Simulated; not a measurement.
# Charge state +2 of Ru_Mg in MgO (Fm-3m)

Aim: the structure, spin and electronic states of Ru_Mg in MgO (Fm-3m) with charge +2. The model is a cell of 54 host atoms with 1 Mg taken out and 1 Ru put in.

Main program and level: unnamed code; plane-wave PAW DFT, r2SCAN; relaxation and single points of a defect supercell at fixed charge in a uniform background.

### 1. The structure

The cell holds 54 atoms: 26 Mg, 27 O and 1 Ru. Cell: a = 8.925 Å, b = 8.925 Å, c = 8.925 Å, α = 60.0°, β = 60.0°, γ = 60.0°. It derives from MgO (space group Fm-3m). Nearest the centre at fractional (0.667, 0.667, 0.333): Ru51 at 0.00 Å, O28 at 2.10 Å, O32 at 2.10 Å, O44 at 2.10 Å, O50 at 2.10 Å, O46 at 2.10 Å, O34 at 2.10 Å, Mg35 at 2.98 Å. The cell carries charge +2.

The host's dielectric constants go in as inputs: 3.24 for the electrons alone, 10.37 with the ions, from a response run on this crystal (DFPT, PBEsol) at that run's own cell.

The cell's shortest repeat is 8.9 Å.

### 2. Relaxing the atoms, r2SCAN

Each atom starts 0.05 Å or so off its site in a random direction: a symmetric start keeps its symmetry, and would miss off-centre moves and Jahn–Teller distortions. Forces are taken at one point at (¼, ¼, ¼). The cell holds 2 electrons fewer than the neutral one, with a uniform background that keeps it neutral on the whole.

qp2.relax/input.yaml reads:

```yaml
crystal:
  lattice:
    - [0.0, 6.31124291, 6.31124291]
    - [6.31124291, 0.0, 6.31124291]
    - [6.31124291, 6.31124291, 0.0]
  atoms:
    - { symbol: Mg, position: [0.0, 0.0, 0.0] }
    - { symbol: O, position: [0.16666667, 0.16666667, 0.16666667] }
    - { symbol: Mg, position: [0.0, 0.0, 0.33333333] }
    - { symbol: O, position: [0.16666667, 0.16666667, 0.5] }
    - { symbol: Mg, position: [0.0, 0.0, 0.66666667] }
    - { symbol: O, position: [0.16666667, 0.16666667, 0.83333333] }
    - { symbol: Mg, position: [0.0, 0.33333333, 0.0] }
    - { symbol: O, position: [0.16666667, 0.5, 0.16666667] }
    - { symbol: Mg, position: [0.0, 0.33333333, 0.33333333] }
    - { symbol: O, position: [0.16666667, 0.5, 0.5] }
    - { symbol: Mg, position: [0.0, 0.33333333, 0.66666667] }
    - { symbol: O, position: [0.16666667, 0.5, 0.83333333] }
    - { symbol: Mg, position: [0.0, 0.66666667, 0.0] }
    - { symbol: O, position: [0.16666667, 0.83333333, 0.16666667] }
    - { symbol: Mg, position: [0.0, 0.66666667, 0.33333333] }
    - { symbol: O, position: [0.16666667, 0.83333333, 0.5] }
    - { symbol: Mg, position: [0.0, 0.66666667, 0.66666667] }
    - { symbol: O, position: [0.16666667, 0.83333333, 0.83333333] }
    - { symbol: Mg, position: [0.33333333, 0.0, 0.0] }
    - { symbol: O, position: [0.5, 0.16666667, 0.16666667] }
    - { symbol: Mg, position: [0.33333333, 0.0, 0.33333333] }
    - { symbol: O, position: [0.5, 0.16666667, 0.5] }
    - { symbol: Mg, position: [0.33333333, 0.0, 0.66666667] }
    - { symbol: O, position: [0.5, 0.16666667, 0.83333333] }
    - { symbol: Mg, position: [0.33333333, 0.33333333, 0.0] }
    - { symbol: O, position: [0.5, 0.5, 0.16666667] }
    - { symbol: Mg, position: [0.33333333, 0.33333333, 0.33333333] }
    - { symbol: O, position: [0.5, 0.5, 0.5] }
    - { symbol: Mg, position: [0.33333333, 0.33333333, 0.66666667] }
    - { symbol: O, position: [0.5, 0.5, 0.83333333] }
    - { symbol: Mg, position: [0.33333333, 0.66666667, 0.0] }
    - { symbol: O, position: [0.5, 0.83333333, 0.16666667] }
    - { symbol: Mg, position: [0.33333333, 0.66666667, 0.33333333] }
    - { symbol: O, position: [0.5, 0.83333333, 0.5] }
    - { symbol: Mg, position: [0.33333333, 0.66666667, 0.66666667] }
    - { symbol: O, position: [0.5, 0.83333333, 0.83333333] }
    - { symbol: Mg, position: [0.66666667, 0.0, 0.0] }
    - { symbol: O, position: [0.83333333, 0.16666667, 0.16666667] }
    - { symbol: Mg, position: [0.66666667, 0.0, 0.33333333] }
    - { symbol: O, position: [0.83333333, 0.16666667, 0.5] }
    - { symbol: Mg, position: [0.66666667, 0.0, 0.66666667] }
    - { symbol: O, position: [0.83333333, 0.16666667, 0.83333333] }
    - { symbol: Mg, position: [0.66666667, 0.33333333, 0.0] }
    - { symbol: O, position: [0.83333333, 0.5, 0.16666667] }
    - { symbol: Mg, position: [0.66666667, 0.33333333, 0.33333333] }
    - { symbol: O, position: [0.83333333, 0.5, 0.5] }
    - { symbol: Mg, position: [0.66666667, 0.33333333, 0.66666667] }
    - { symbol: O, position: [0.83333333, 0.5, 0.83333333] }
    - { symbol: Mg, position: [0.66666667, 0.66666667, 0.0] }
    - { symbol: O, position: [0.83333333, 0.83333333, 0.16666667] }
    - { symbol: Ru, position: [0.66666667, 0.66666667, 0.33333333] }
    - { symbol: O, position: [0.83333333, 0.83333333, 0.5] }
    - { symbol: Mg, position: [0.66666667, 0.66666667, 0.66666667] }
    - { symbol: O, position: [0.83333333, 0.83333333, 0.83333333] }
  host:
    repeats: [3, 3, 3]
    atoms:
      - { symbol: Mg, position: [0.0, 0.0, 0.0] }
      - { symbol: O, position: [0.5, 0.5, 0.5] }
total_charge: 2
basis:
  ecutwfc: 500
  xc_grid: 2
hamiltonian:
  xc: r2scan
  pseudopotentials: { kind: paw, paw: { folder: soft_1 } }
kpoints:
  mp_grid: { grid: [1, 1, 1], shift: [0.25, 0.25, 0.25] }
scf:
  occupations: { method: fixed }
  max_iter: 80
output:
  forces: true
  charged_corrections:
    epsilon: 3.24
    static_epsilon: 10.37
    defect_position: [0.666667, 0.666667, 0.333333]
relax:
  f_tol: 0.02
  max_steps: 80
  random_displacement: { amplitude: 0.05, seed: 7942 }
checkpoint:
  write: "../qp2.relax.run"
  compress: false
  write_wavefunctions: true
  write_every: 100000
```

Command:

```
dft run input.yaml --threads 4 --pin off --max-ram 15073MiB --backend cpu --events-out ev --progress --plain --runs-dir out
```

Numbers of over 12 decimals in the logs are rounded to 6 here.

Output:

```text
[... repeated set-up lines and file paths are left out, and long positions are rounded to six places ...]
Engine: dft, aarch64-unknown-linux-gnu
Pseudopotentials: kind: paw
Pseudopotential: Mg, paw, valence charge 10, recommended cutoff 500 eV (meta_gga), soft_1/Mg.paw
Pseudopotential: O, paw, valence charge 6, recommended cutoff 500 eV (meta_gga), soft_1/O.paw
Pseudopotential: Ru, paw, valence charge 16, recommended cutoff 500 eV (meta_gga), soft_1/Ru.paw
Functional definition: r2SCAN
  parameter k0 = 0.174
  parameter k1 = 0.065
  parameter a1 = 4.9479
  exchange = r2scan_x(k0 = k0, k1 = k1, a1 = a1)
  correlation = r2scan_c
Crystal: 54 atoms, lattice volume = 502.776 Å³
Basis set: ecut = 500 eV, 12675 PW (Γ), exchange–correlation on 144×144×144 points (8 copies of the dense FFT grid, shifted against one another)
Bands: 272, of which v1, the nominal top of the filled ones, is band 218 counted from 1 (217 counted from 0)
Symmetry: 1 space group operations
k-points: 1
Non-local potential: Mg, projectors of the file, l = 0: 3, l = 1: 2, l = 2: 1
Non-local potential: O, projectors of the file, l = 0: 2, l = 1: 2, l = 2: 1
Non-local potential: Ru, projectors of the file, l = 0: 3, l = 1: 2, l = 2: 2, l = 3: 1
PAW form: soft (Blöchl's): semilocal exchange-correlation on the pseudo side does not see the compensation charge
PAW frozen core: Mg, regenerated for the run's functional (the file was generated under x = pbe(κ = 0.804, μ = 0.219515), c = pbe(β = 0.066725))
PAW frozen core: O, regenerated for the run's functional (the file was generated under x = pbe(κ = 0.804, μ = 0.219515), c = pbe(β = 0.066725))
PAW frozen core: Ru, regenerated for the run's functional (the file was generated under x = pbe(κ = 0.804, μ = 0.219515), c = pbe(β = 0.066725))
PAW one-centre angular grid: Mg, 302 points (default); XC on 224 Gauss nodes
PAW one-centre angular grid: O, 302 points (default); XC on 160 Gauss nodes
PAW one-centre angular grid: Ru, 590 points (default); XC on 160 Gauss nodes
Initial density: superposition of atomic densities (chi_scale 0.1, normalization cell, long waves kept (reshape's long-wave potential 0.15 eV rms))
Initial wavefunctions: pseudopotential atomic-orbital guess
Functional: x = r2scan, c = r2scan; τ floored in thin density (d = 2e-4 eV/Å³)
SCF iter   1: F=—  HF=-71426.624184 eV  |F-HF|=—  |Δ(HF+E_count)|=         —  Δρ=1.01e-1  dr2=4.81e1  dr2_τ=2.81e0  ethr=3.10e-3  ⟨swp⟩=5.0  Hψ=769  notcnv=0  defer=52
preconditioner: auto → Resta (q_TF=auto, 2.664 Å⁻¹)  ε∞=3.2  [insulator: Δε(μ)=0.011 eV  Ē_g=16.668 eV  n_scr=168 (ndim 8)  ℏωp=24.6 eV  f_vac=0.000  ε∞_Penn≈3.2]
SCF iter   2: F=—  HF=-71427.484405 eV  |F-HF|=—  |Δ(HF+E_count)|=   8.60e-1  Δρ=5.98e-2  dr2=1.20e1  dr2_τ=2.05e0  ethr=3.10e-3  ⟨swp⟩=4.0  Hψ=510  notcnv=0  defer=51
SCF iter   3: F=—  HF=-71430.221712 eV  |F-HF|=—  |Δ(HF+E_count)|=    2.74e0  Δρ=4.73e-2  dr2=9.54e0  dr2_τ=9.49e-1  ethr=2.76e-3  ⟨swp⟩=3.0  Hψ=488  notcnv=0  defer=51
SCF iter   4: F=—  HF=-71430.711045 eV  |F-HF|=—  |Δ(HF+E_count)|=   4.89e-1  Δρ=3.24e-2  dr2=2.69e0  dr2_τ=4.97e-1  ethr=2.19e-3  ⟨swp⟩=2.0  Hψ=485  notcnv=0  defer=51
SCF iter   5: F=—  HF=-71430.589163 eV  |F-HF|=—  |Δ(HF+E_count)|=   1.22e-1  Δρ=2.60e-2  dr2=1.39e0  dr2_τ=2.07e-1  ethr=6.17e-4  ⟨swp⟩=2.0  Hψ=485  notcnv=0  defer=51
SCF iter   6: F=—  HF=-71430.690808 eV  |F-HF|=—  |Δ(HF+E_count)|=   1.02e-1  Δρ=2.41e-2  dr2=1.26e0  dr2_τ=1.19e-1  ethr=3.18e-4  ⟨swp⟩=2.0  Hψ=414  notcnv=0  defer=52
SCF iter   7: F=—  HF=-71430.606162 eV  |F-HF|=—  |Δ(HF+E_count)|=   8.46e-2  Δρ=2.47e-2  dr2=1.16e0  dr2_τ=1.33e-1  ethr=2.89e-4  ⟨swp⟩=2.0  Hψ=484  notcnv=0  defer=52
SCF iter   8: F=—  HF=-71430.684674 eV  |F-HF|=—  |Δ(HF+E_count)|=   7.85e-2  Δρ=2.83e-2  dr2=1.46e0  dr2_τ=1.51e-1  ethr=2.67e-4  ⟨swp⟩=2.0  Hψ=224  notcnv=0  defer=51
SCF iter   9: F=—  HF=-71430.595087 eV  |F-HF|=—  |Δ(HF+E_count)|=   8.96e-2  Δρ=1.51e-2  dr2=5.01e-1  dr2_τ=4.89e-2  ethr=2.67e-4  ⟨swp⟩=2.0  Hψ=224  notcnv=0  defer=51
[...]
SCF iter  74: F=—  HF=-71430.597927 eV  |F-HF|=—  |Δ(HF+E_count)|=   1.91e-3  Δρ=2.33e-2  dr2=9.87e-1  dr2_τ=7.15e-2  ethr=2.75e-5  ⟨swp⟩=2.0  Hψ=224  notcnv=0  defer=51
SCF iter  75: F=—  HF=-71430.590199 eV  |F-HF|=—  |Δ(HF+E_count)|=   7.73e-3  Δρ=2.22e-2  dr2=9.10e-1  dr2_τ=7.71e-2  ethr=2.75e-5  ⟨swp⟩=1.0  Hψ=222  notcnv=0  defer=50
SCF iter  76: F=—  HF=-71430.586279 eV  |F-HF|=—  |Δ(HF+E_count)|=   3.92e-3  Δρ=2.23e-2  dr2=9.17e-1  dr2_τ=8.55e-2  ethr=2.75e-5  ⟨swp⟩=1.0  Hψ=222  notcnv=0  defer=50
SCF iter  77: F=—  HF=-71430.585488 eV  |F-HF|=—  |Δ(HF+E_count)|=   7.91e-4  Δρ=2.26e-2  dr2=9.37e-1  dr2_τ=9.15e-2  ethr=2.75e-5  ⟨swp⟩=1.0  Hψ=222  notcnv=0  defer=50
SCF iter  78: F=—  HF=-71430.590714 eV  |F-HF|=—  |Δ(HF+E_count)|=   5.23e-3  Δρ=1.96e-2  dr2=8.01e-1  dr2_τ=5.66e-2  ethr=2.75e-5  ⟨swp⟩=1.0  Hψ=499  notcnv=0
SCF iter  79: F=—  HF=-71430.586789 eV  |F-HF|=—  |Δ(HF+E_count)|=   3.92e-3  Δρ=1.74e-2  dr2=6.05e-1  dr2_τ=5.99e-2  ethr=2.75e-5  ⟨swp⟩=1.0  Hψ=500  notcnv=0
SCF iter  80: F=—  HF=-71430.592116 eV  |F-HF|=—  |Δ(HF+E_count)|=   5.33e-3  Δρ=2.14e-2  dr2=8.16e-1  dr2_τ=6.75e-2  ethr=2.75e-5  ⟨swp⟩=1.0  Hψ=500  notcnv=0
Error: did not converge after 80 iterations: dr2 = 8.16e-1 (threshold 1.00e-5), under the density mixer `msr1`, which `scf.mixing.algorithm: auto` chose by the deck's other keys (type `scf.mixing.algorithm: msr1` to keep it); [...]
```

Elapsed: 57 s, on 4 threads of Arm Neoverse V2, shared host; peak memory 1.3 GiB.

In the SCF lines HF is the Harris–Foulkes energy and dr2 the Hartree energy of the density residual, in eV; the loop may stop once dr2 is under the threshold and the program's other checks hold. Hψ counts applications of the Hamiltonian.

Residual by cycle:

cycle, log10 residual and a bar from the least value:
```
        1        1.7 ##############################
        8        0.2 ########
       15       -0.1 ####
       23       -0.1 ####
       30       -0.1 ####
       37       -0.3 
       44       -0.1 ####
       51       -0.3 #
       58       -0.3 #
       66       -0.2 ###
       73        0.0 #####
       80       -0.1 ####
```

The run stopped without converging, so none of its numbers is a property of the system.

After 80 cycles the residual stands at 0.82, against 0.77 at cycle 41 and a least value of 0.12. The cap of 80 cycles in the input ended the loop.

The program's message: “Error: did not converge after 80 iterations: dr2 = 8.16e-1 (threshold 1.00e-5), under the density mixer `msr1`, which `scf.mixing.algorithm: auto` chose by the deck's other keys (type `scf.mixing.algo …”

### 3. Geometry

Random displacements of about 0.05 Å break the site symmetry at the start, so that the relaxation can reach a distorted minimum if there is one. Forces are taken at one point at (¼, ¼, ¼). The cell holds 2 electrons fewer than the neutral one, with a uniform background that keeps it neutral on the whole.

The mend: a small smearing, so that levels that cross can share an electron.

qp2.relax_smeared/input.yaml, as its differences from qp2.relax/input.yaml of step 2:

```diff
@@ -75,3 +75,3 @@
 scf:
-  occupations: { method: fixed }
+  occupations: { method: fermi_dirac, width: 0.01 }
   max_iter: 80
@@ -88,3 +88,3 @@
 checkpoint:
-  write: "../qp2.relax.run"
+  write: "../qp2.relax_smeared.run"
   compress: false
```

Output:

```text
[...]
Crystal: 54 atoms, lattice volume = 502.776 Å³
Basis set: ecut = 500 eV, 12675 PW (Γ), exchange–correlation on 144×144×144 points (8 copies of the dense FFT grid, shifted against one another)
Bands: 272, of which v1, the nominal top of the filled ones, is band 218 counted from 1 (217 counted from 0)
Symmetry: 1 space group operations
k-points: 1
[...]
SCF iter   1: F=—  HF=-71426.644609 eV  |F-HF|=—  |Δ(HF+E_count)|=         —  Δρ=9.88e-2  dr2=4.72e1  dr2_τ=2.73e0  ethr=3.10e-3  ⟨swp⟩=6.0  Hψ=1023  notcnv=0  defer=8
[...]
SCF iter  23: F=-71430.619337 eV  HF=-71430.619340 eV  |F-HF|=3.03e-6  |Δ(HF+E_count)|=   2.16e-6  Δρ=5.03e-5  dr2=5.44e-6  dr2_τ=4.44e-7  ethr=2.29e-9  ⟨swp⟩=2.0  Hψ=709  notcnv=0
SCF 1 converged in 23 iterations: F = -71430.619337 eV  dr2 = 5.44e-6
[...]
relax step   1: F+E_penalty+E_count = -71430.61933745 eV  Δ(F+E_penalty+E_count) = +0.000e0 eV  max|allowed force component| = 2.023e0 eV/Å  Δτ_max = 0.0000 Å  (23 SCF iters, dr2 threshold 1.00e-5 eV, accepted)
[... the SCF cycles and remarks between the steps are left out from here to the last step ...]
relax step   2: F+E_penalty+E_count = -71431.85697347 eV  Δ(F+E_penalty+E_count) = -1.238e0 eV  max|allowed force component| = 1.138e0 eV/Å  Δτ_max = 0.0707 Å  (20 SCF iters, dr2 threshold 1.00e-4 eV, accepted)
relax step   3: F+E_penalty+E_count = -71432.26946106 eV  Δ(F+E_penalty+E_count) = -4.125e-1 eV  max|allowed force component| = 2.930e-1 eV/Å  Δτ_max = 0.0731 Å  (16 SCF iters, dr2 threshold 8.09e-5 eV, accepted)
relax step   4: F+E_penalty+E_count = -71432.28305531 eV  Δ(F+E_penalty+E_count) = -1.359e-2 eV  max|allowed force component| = 3.844e-2 eV/Å  Δτ_max = 0.0126 Å  (14 SCF iters, dr2 threshold 5.70e-6 eV, accepted)
SCF iter   1: F=—  HF=-71432.283020 eV  |F-HF|=—  |Δ(HF+E_count)|=         —  Δρ=4.50e-4  dr2=4.66e-4  dr2_τ=1.53e-3  ethr=2.23e-6  ⟨swp⟩=5.0  Hψ=614  notcnv=0  defer=49
[...]
SCF iter  13: F=-71432.283646 eV  HF=-71432.283646 eV  |F-HF|=3.83e-8  |Δ(HF+E_count)|=   8.95e-9  Δρ=6.59e-6  dr2=8.03e-8  dr2_τ=1.02e-8  ethr=2.29e-11  ⟨swp⟩=2.0  Hψ=691  notcnv=0
SCF 5 converged in 13 iterations: F = -71432.283646 eV  dr2 = 8.03e-8
relax step   5: F+E_penalty+E_count = -71432.28364600 eV  Δ(F+E_penalty+E_count) = -5.907e-4 eV  max|allowed force component| = 1.365e-2 eV/Å  Δτ_max = 0.0025 Å  (13 SCF iters, accepted)
NSCF: frozen V_eff on 1 k-points
the band table was solved once a step of the walk had ended and its energy, with any forces and stress, was formed, with the checks that follow a solve (1020 applications of the Hamiltonian). They found nothing against the state; [...]
iter 1 solved again at ethr=1.91e-11 eV; its pass at ethr=3.10e-3 eV (dr2=8.31e-8 eV) is discarded
[...]
SCF iter   3: F=-71432.283646 eV  HF=-71432.283646 eV  |F-HF|=3.96e-9  |Δ(HF+E_count)|=   4.60e-8  Δρ=2.05e-6  dr2=8.13e-9  dr2_τ=1.09e-9  ethr=1.84e-11  ⟨swp⟩=2.0  Hψ=696  notcnv=0
SCF 6 converged in 3 iterations: F = -71432.283646 eV  dr2 = 8.13e-9
[...]
SCF converged after 3 iterations
Free energy (F): -71432.283646 eV
[...]
Internal energy: -71432.245703 eV  (E = F + TS)
E sigma→0 (E₀):  -71432.264674 eV
Entropy (-TS):   -0.037943 eV (-0.703 meV/atom)
Fermi energy:    9.172247 eV
[...]
--- Forces (eV/Å), atoms counted from 1 ---
  atom   1  Mg     0.00195093     0.00451985    -0.01236119
  atom   2  O      0.00279156     0.00076106     0.00306301
  [... 25 atoms left out ...]
  atom  28  O     -0.00001771     0.00429369     0.01305629
  [... 3 atoms left out ...]
  atom  32  O     -0.00106977     0.00263017     0.00120350
  [... 1 atom left out ...]
  atom  34  O     -0.00248565    -0.00108516    -0.00007168
  atom  35  Mg    -0.00141004    -0.00228229     0.00164723
  [... 8 atoms left out ...]
  atom  44  O      0.00155157     0.00152384     0.00387862
  [... 1 atom left out ...]
  atom  46  O     -0.00050032    -0.00486170    -0.00052123
  atom  47  Mg    -0.00136203     0.00398887     0.00224512
  [... 2 atoms left out ...]
  atom  50  O      0.00096591     0.00071437     0.01370794
  atom  51  Ru     0.00493294     0.00108598    -0.00801214
  [... 1 atom left out ...]
  atom  53  Mg    -0.00008915     0.00413417     0.00654771
  [... 1 atom left out ...]
  max |Σ_I F_I| component: 8.33e-3 eV/Å
--- Charged-cell corrections in eV (Makov–Payne, q = +2.000 e, ε = 10.370) ---
  F (periodic)     = -71432.283646  (uncorrected; the corrections below are reported, never added to it)
  E_corr1          = +1.008752  (monopole, q²α_M/2εL)
  F Makov-Payne    = -71431.274894  (F + E_corr1; no measured alignment; for a localised charge, not one spread in a band: unchecked)
  no potential alignment in this run, which stands beside a crystal: run the host's input off dft write-host-input, and read the two finished runs by dft place-levels (neither reads a slab, a wire or a sheet, whose cell leaves a vacuum)
--- Band table (eV) ---
[...]
--- Relaxed structure (5 steps of the walk, 5 accepted, 0 SCFs on fresh bases) ---
  F+E_penalty+E_count = -71432.28364600 eV   max|allowed force component| = 1.365e-2 eV/Å
  atoms:
    - { symbol: Mg, position: [0.003153, 0.003124, -0.002844] }
    - { symbol: O, position: [0.166921, 0.166772, 0.165919] }
    [... 25 atoms left out ...]
    - { symbol: O, position: [0.505815, 0.505734, 0.495234] }
    [... 3 atoms left out ...]
    - { symbol: O, position: [0.505859, 0.828475, 0.172516] }
    [... 1 atom left out ...]
    - { symbol: O, position: [0.505260, 0.827763, 0.494523] }
    - { symbol: Mg, position: [0.328346, 0.666796, 0.672145] }
    [... 8 atoms left out ...]
    - { symbol: O, position: [0.828571, 0.505749, 0.172548] }
    [... 1 atom left out ...]
    - { symbol: O, position: [0.827972, 0.505072, 0.494569] }
    - { symbol: Mg, position: [0.666882, 0.328245, 0.672101] }
    [... 2 atoms left out ...]
    - { symbol: O, position: [0.827757, 0.827606, 0.172018] }
    - { symbol: Ru, position: [0.666920, 0.666733, 0.333537] }
    [... 1 atom left out ...]
    - { symbol: Mg, position: [0.666872, 0.666815, 0.671922] }
    [... 1 atom left out ...]
```

Elapsed: 1.7 min, on 4 threads; peak memory 1.5 GiB; 6.4 min of CPU time.

Relaxation path:

```csv
step,energy less that of the first step (eV),largest force component (eV/Å)
1,0.0000,2.0231
2,-1.2376,1.1376
3,-1.6501,0.2930
4,-1.6637,0.0384
5,-1.6643,0.0137
```

The atoms that moved most (Å, from the sites as typed, ahead of the random displacement, the mean shift of all atoms taken out):

```csv
atom,dx,dy,dz,length
O50,-0.004,-0.004,-0.074,0.074
O34,-0.072,-0.004,-0.005,0.072
O44,0.071,0.004,0.004,0.072
O32,0.004,0.071,0.004,0.071
O46,-0.004,-0.071,-0.004,0.071
O28,0.004,0.004,0.070,0.071
Mg35,0.033,0.000,-0.033,0.047
Mg47,0.000,0.033,-0.033,0.047
```

The largest force component ends at 0.0137 eV/Å, within the tolerance of 0.02 eV/Å. The energy fell by 1.66 eV, counted from the randomly displaced start.

Neighbours of Ru51 at the end:

```csv
atom,distance (Å)
O50,2.030
O44,2.032
O34,2.032
O32,2.033
O46,2.033
O28,2.033
Mg33,3.020
Mg45,3.020
Mg53,3.020
Mg49,3.021
Mg15,3.021
Mg39,3.021
Mg47,3.021
Mg21,3.022
Mg9,3.022
Mg37,3.022
```

(Part 1 of 2 ends here.)

[Logs are printed without paths, hosts, clocks, repeated set-up lines and the standing remarks that a program may print on its own settings, such as how far it seeks lower states.]

[Hosts, paths, dates, database ids (printed as entryN), source tags and the programs' standing remarks are cut or masked in the printed files.]

[A defect's name tells the site on which it was built; relaxed atoms can leave that site.]

[For some hosts the program warned that the k-mesh of the response run may be too coarse for force constants and the static dielectric constant; such warnings are not shown here.]
